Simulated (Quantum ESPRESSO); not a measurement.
# Bands by layer and vacuum level of the (110) face of CsCl-type AlCo (16-atom slab), part 6 of 6

Wanted: the bands by layer, the work function or ionisation potential, and valence spectra of the (110) face of CsCl-type AlCo (16-atom slab).

Quantum ESPRESSO 7.5; DFT, PBEsol, plane waves, ultrasoft GBRV pseudopotentials, scalar-relativistic.

So far, work function, upper face (eV): step 4 (planar potential and vacuum level) 5.02.

### 6. Bands by layer (continued)

A(k,E), total, spin dn over k along the path and E. Zero: Fermi level.

Ten even steps from '_' (0.1 eV⁻¹) to '@' (21.1 eV⁻¹), each cell a mean:
```
..__....::..::::::::::....__..________________..::----......::::::........
..........::::..........____________________..______..------::::..........
____..........__________________________....__..__________________________
__..........______________________............__..__________________..____
......::....____________________........______......______________::......
::::::::..________________....::..............____..::..______..--::::::::
==--::____........____......::..::::....::::::::::::::--======++++========
====::::::..::----::::------------------::..________..::--======------====
====**++--====++****######****++++====++++==--------==**++++==============
====++**%%%%@@@@@@@@%%%%##########****######%%%%@@@@@@########**++++======
++++********==------======++++****########%%%%%%##**++======----==++**++++
----::......::::::::::--================++++++++++======--==++++++--------
......::--++**####****++==--::::::::::::::::::--------==++==--::..........
..::::--==++==----------::................__....::------::::::--::::::::..
--------::________..........................____....--::......::::::------
::::::::________________............______......__..__::--::::::::::::::::
....::____..______________....__..__......____..____........::::::........
....__________....______..________..______....____....--==--::::..........
....______________________........__......____......::::__....::::........
::__________________________....__..______....__......__________..::::::::
______________________________....__......__........______________________
________________________________..............::..________________________
```
Columns: k along the path (Å⁻¹) from 0 to 3.80 (not evenly spaced); rows upwards: E (eV) from -7.7 to 3.7.

A(k,E), top over k along the path and E. Zero: Fermi level.

Values in eV⁻¹, 12 rows by 16 columns, each cell a mean:
```
2.0 2.2 2.2 1.8 1.8 0.9 0.8 0.3 0.1 0.6 1.8 3.2 3.5 3.2 2.2 1.9
1.0 1.6 1.5 0.7 0.6 0.6 0.5 1.1 1.5 1.8 0.9 0.3 0.6 0.5 0.4 0.8
1.8 2.4 1.2 0.8 0.7 0.9 1.2 1.8 1.7 1.3 1.4 1.1 0.2 0.4 1.7 1.9
3.1 1.6 2.1 1.5 1.2 1.3 1.9 1.9 2.3 2.4 2.3 3.0 3.9 5.2 4.3 3.5
5.8 5.7 5.2 8.2 9.2 9.1 8.3 6.6 5.9 5.0 4.6 5.8 7.1 5.7 5.2 5.6
6.0 7.2 7.7 5.9 5.7 6.1 6.6 7.3 7.6 8.7 9.1 7.5 6.2 6.0 6.2 5.9
2.1 2.2 4.2 5.5 4.9 4.2 3.9 4.1 4.0 4.2 4.5 4.1 4.0 3.4 2.3 2.1
3.2 3.7 2.6 1.8 2.1 1.9 1.3 1.3 1.6 1.3 1.6 2.9 2.3 2.6 3.1 3.1
1.9 1.6 0.5 0.2 0.2 1.1 1.4 1.2 1.1 1.1 1.1 1.3 3.0 2.8 2.2 1.9
1.7 0.8 0.8 1.0 0.8 0.9 1.0 1.1 0.9 1.0 1.2 2.2 2.1 2.2 2.0 1.8
1.3 0.6 0.5 0.6 0.5 0.6 1.2 1.1 1.0 1.2 1.8 1.1 0.2 0.6 1.3 1.7
0.5 0.7 0.5 0.4 0.4 0.3 0.6 1.3 1.7 1.6 1.1 0.1 0.0 0.1 0.1 0.1
```
Columns: k along the path (Å⁻¹) from 0 to 3.80 (not evenly spaced); rows upwards: E (eV) from -7.7 to 3.7.

A(k,E), middle over k along the path and E. Zero: Fermi level.

Values in eV⁻¹, 12 rows by 16 columns, each cell a mean:
```
 1.4  2.3  4.1  3.9  3.5  1.8  0.8  0.3  0.1  0.5  1.9  3.6  2.3  2.3  1.7  1.3
 2.3  2.4  2.4  1.1  1.1  0.9  0.6  0.7  1.1  1.3  1.2  0.4  1.2  0.9  0.9  1.8
 1.8  3.0  1.8  1.1  0.9  1.2  1.3  1.5  1.4  1.7  1.8  1.7  0.3  0.5  2.4  2.1
 5.3  2.4  1.6  1.4  1.9  2.6  3.6  3.9  3.9  2.9  2.7  3.9  4.7  5.9  6.1  6.0
 6.3  5.3  4.5  4.9  5.2  5.1  4.8  4.8  4.5  2.5  1.3  2.7  5.0  5.4  5.7  5.9
 8.0 10.8 11.8 11.2 10.7 10.8 11.6 12.2 12.5 13.3 13.6 11.4  9.5  7.9  7.5  7.7
 4.5  3.9  4.9  5.6  6.2  6.9  6.9  6.2  6.1  7.5  7.3  7.5  8.3  7.7  5.8  4.6
 3.3  6.0  7.8  8.1  7.4  4.4  2.7  2.6  3.0  2.8  4.5  6.0  4.6  5.4  4.2  3.0
 5.2  3.8  1.1  0.4  0.5  2.3  2.0  1.6  1.5  1.5  2.0  2.6  3.5  2.6  4.2  5.3
 2.5  1.4  1.1  1.5  1.4  1.5  1.7  1.4  1.1  1.5  1.4  2.6  5.7  4.7  2.8  2.4
 2.8  0.8  0.7  0.7  0.5  0.9  1.8  1.4  1.5  1.7  2.2  3.2  0.9  2.4  3.9  4.0
 1.3  1.0  0.7  0.5  0.5  0.4  1.4  2.0  1.9  1.7  3.0  0.6  0.1  0.1  0.3  0.7
```
Columns: k along the path (Å⁻¹) from 0 to 3.80 (not evenly spaced); rows upwards: E (eV) from -7.7 to 3.7.

Peaks of A(k,E) at the labelled points: for each region the eleven nearest the zero at most, each over 6 % of that point's highest, and the highest may be left out; weight and spread sum the levels within three half widths or 0.3 eV, so near peaks share levels. Peaks of the spectral function, the first 40 of 132 rows:

| point | weight on | E (eV) | A (1/eV) | weight near the peak | rms spread of levels (eV) |
| --- | --- | --- | --- | --- | --- |
| X | total | -1.32 | 30.41 | 8 | 0.041 |
| X | total | -0.88 | 29.46 | 8 | 0.043 |
| X | total | -0.52 | 19.53 | 10 | 0.175 |
| X | total | -0.32 | 22.33 | 14 | 0.174 |
| X | total | -0.2 | 20.89 | 10 | 0.108 |
| X | total | -0.1 | 23.09 | 10 | 0.108 |
| X | total | 0.34 | 25.75 | 10 | 0.099 |
| X | total | 0.72 | 12.38 | 6 | 0.172 |
| X | total | 0.96 | 10.83 | 6 | 0.215 |
| X | total | 1.24 | 10.22 | 6 | 0.218 |
| X | total | 1.5 | 9.558 | 4 | 0.123 |
| X | top | -1.32 | 5.288 | 1.333 | 0.044 |
| X | top | -0.88 | 6.918 | 1.873 | 0.045 |
| X | top | -0.52 | 6.689 | 3.299 | 0.164 |
| X | top | -0.32 | 7.301 | 4.551 | 0.171 |
| X | top | -0.22 | 6.696 | 3.871 | 0.146 |
| X | top | -0.12 | 6.349 | 3.072 | 0.103 |
| X | top | 0.38 | 5.066 | 1.831 | 0.085 |
| X | top | 0.54 | 4.708 | 2.576 | 0.146 |
| X | top | 0.72 | 4.226 | 2.225 | 0.172 |
| X | top | 0.96 | 3.761 | 2.067 | 0.209 |
| X | top | 1.24 | 2.976 | 1.8 | 0.217 |
| X | middle | -1.64 | 12.55 | 4.18 | 0.133 |
| X | middle | -1.32 | 14.32 | 3.819 | 0.038 |
| X | middle | -0.88 | 10.91 | 2.976 | 0.043 |
| X | middle | -0.54 | 4.513 | 2.56 | 0.192 |
| X | middle | -0.34 | 6.071 | 3.65 | 0.173 |
| X | middle | -0.1 | 7.908 | 2.919 | 0.117 |
| X | middle | 0.28 | 13.63 | 4.847 | 0.086 |
| X | middle | 0.7 | 2.939 | 1.754 | 0.201 |
| X | middle | 0.96 | 2.115 | 1.209 | 0.226 |
| X | middle | 1.24 | 2.801 | 1.754 | 0.201 |
| X | middle | 1.5 | 4.19 | 1.445 | 0.118 |
| Γ | total | -2.14 | 12.24 | 4 | 0.14 |
| Γ | total | -1.74 | 17.51 | 10 | 0.15 |
| Γ | total | -1.4 | 36.71 | 20 | 0.147 |
| Γ | total | -1.22 | 36.78 | 24 | 0.176 |
| Γ | total | -0.98 | 37.31 | 20 | 0.143 |
| Γ | total | -0.58 | 35.88 | 20 | 0.162 |
| Γ | total | -0.44 | 37.5 | 16 | 0.098 |

### 7. What came out

| Item | Value |
| --- | --- |
| work function | 5.02 eV |
| Co 3d centre of the filled part above −10 eV, from the plotted curve, middle | -2.08 eV |
| Co 3d centre of the filled part above −10 eV, from the plotted curve, layer 3 | -2.02 eV |
| Co 3d centre of the filled part above −10 eV, from the plotted curve, layer 1 | -1.40 eV |

The Fermi level of the (110) face of CsCl-type AlCo (16-atom slab) lies 5.02 eV below the vacuum. Only the strongest levels a point were stored, too few to count surface states. At 21.2 eV the valence spectrum has its highest listed peak within 10.8 eV at 1.2 eV (Co 3d). At 1486.7 eV the valence spectrum has its highest listed peak within 12.6 eV at 1.3 eV (Co 3d). The shell named is the one with most of the intensity, cross sections included, not always the one with most states there. In the main run, from 1486.7 eV towards hard X-rays the Co 4s share grows by 39 points, as its cross section falls more slowly with photon energy than those of the shells it gains on. The structure comes from a computed Materials Project entry, not from a measurement.

Wall times in the study that this comes from, which may hold more runs than are used here (AlCo, 16 atoms, cutoff 544.2 eV), on shared hosts:

| program | run | level | k-mesh | hardware | wall time |
| --- | --- | --- | --- | --- | --- |
| Quantum ESPRESSO's pw.x | relaxation of atoms (stopped at its time limit) | PBEsol, spin-polarised | 10×8×1 | 4 MPI ranks of Arm Neoverse V1 | 52 min |
| Quantum ESPRESSO's pw.x | SCF | PBEsol, spin-polarised | 14×10×1 | 4 MPI ranks of Arm Neoverse V1 | 28 min |
| Quantum ESPRESSO's pp.x and average.x | post-processing | PBEsol | 14×10×1 | 1 thread of Arm Neoverse V1 | 2.4 s |
| Quantum ESPRESSO's projwfc.x | projections | PBEsol | 14×10×1 | 4 MPI ranks of Arm Neoverse V1 | 17 s |
| Quantum ESPRESSO's pw.x | bands at fixed density | PBEsol, spin-polarised | – | 4 MPI ranks of Arm Neoverse V1 | 5.6 min |

Each time is that of one step. Some steps read the files of earlier runs, which need not all be listed here.

[Logs are printed without paths, hosts, clocks, repeated set-up lines and the standing remarks that a program may print on its own settings, such as how far it seeks lower states.]

[Hosts, paths, dates, database ids (printed as entryN), source tags and the programs' standing remarks are cut or masked in the printed files.]

[Maps of the electrostatic potential energy from the unnamed code leave out the sawtooth potential of an applied field or a dipole correction, so their vacuum need not be flat; work functions include it.]
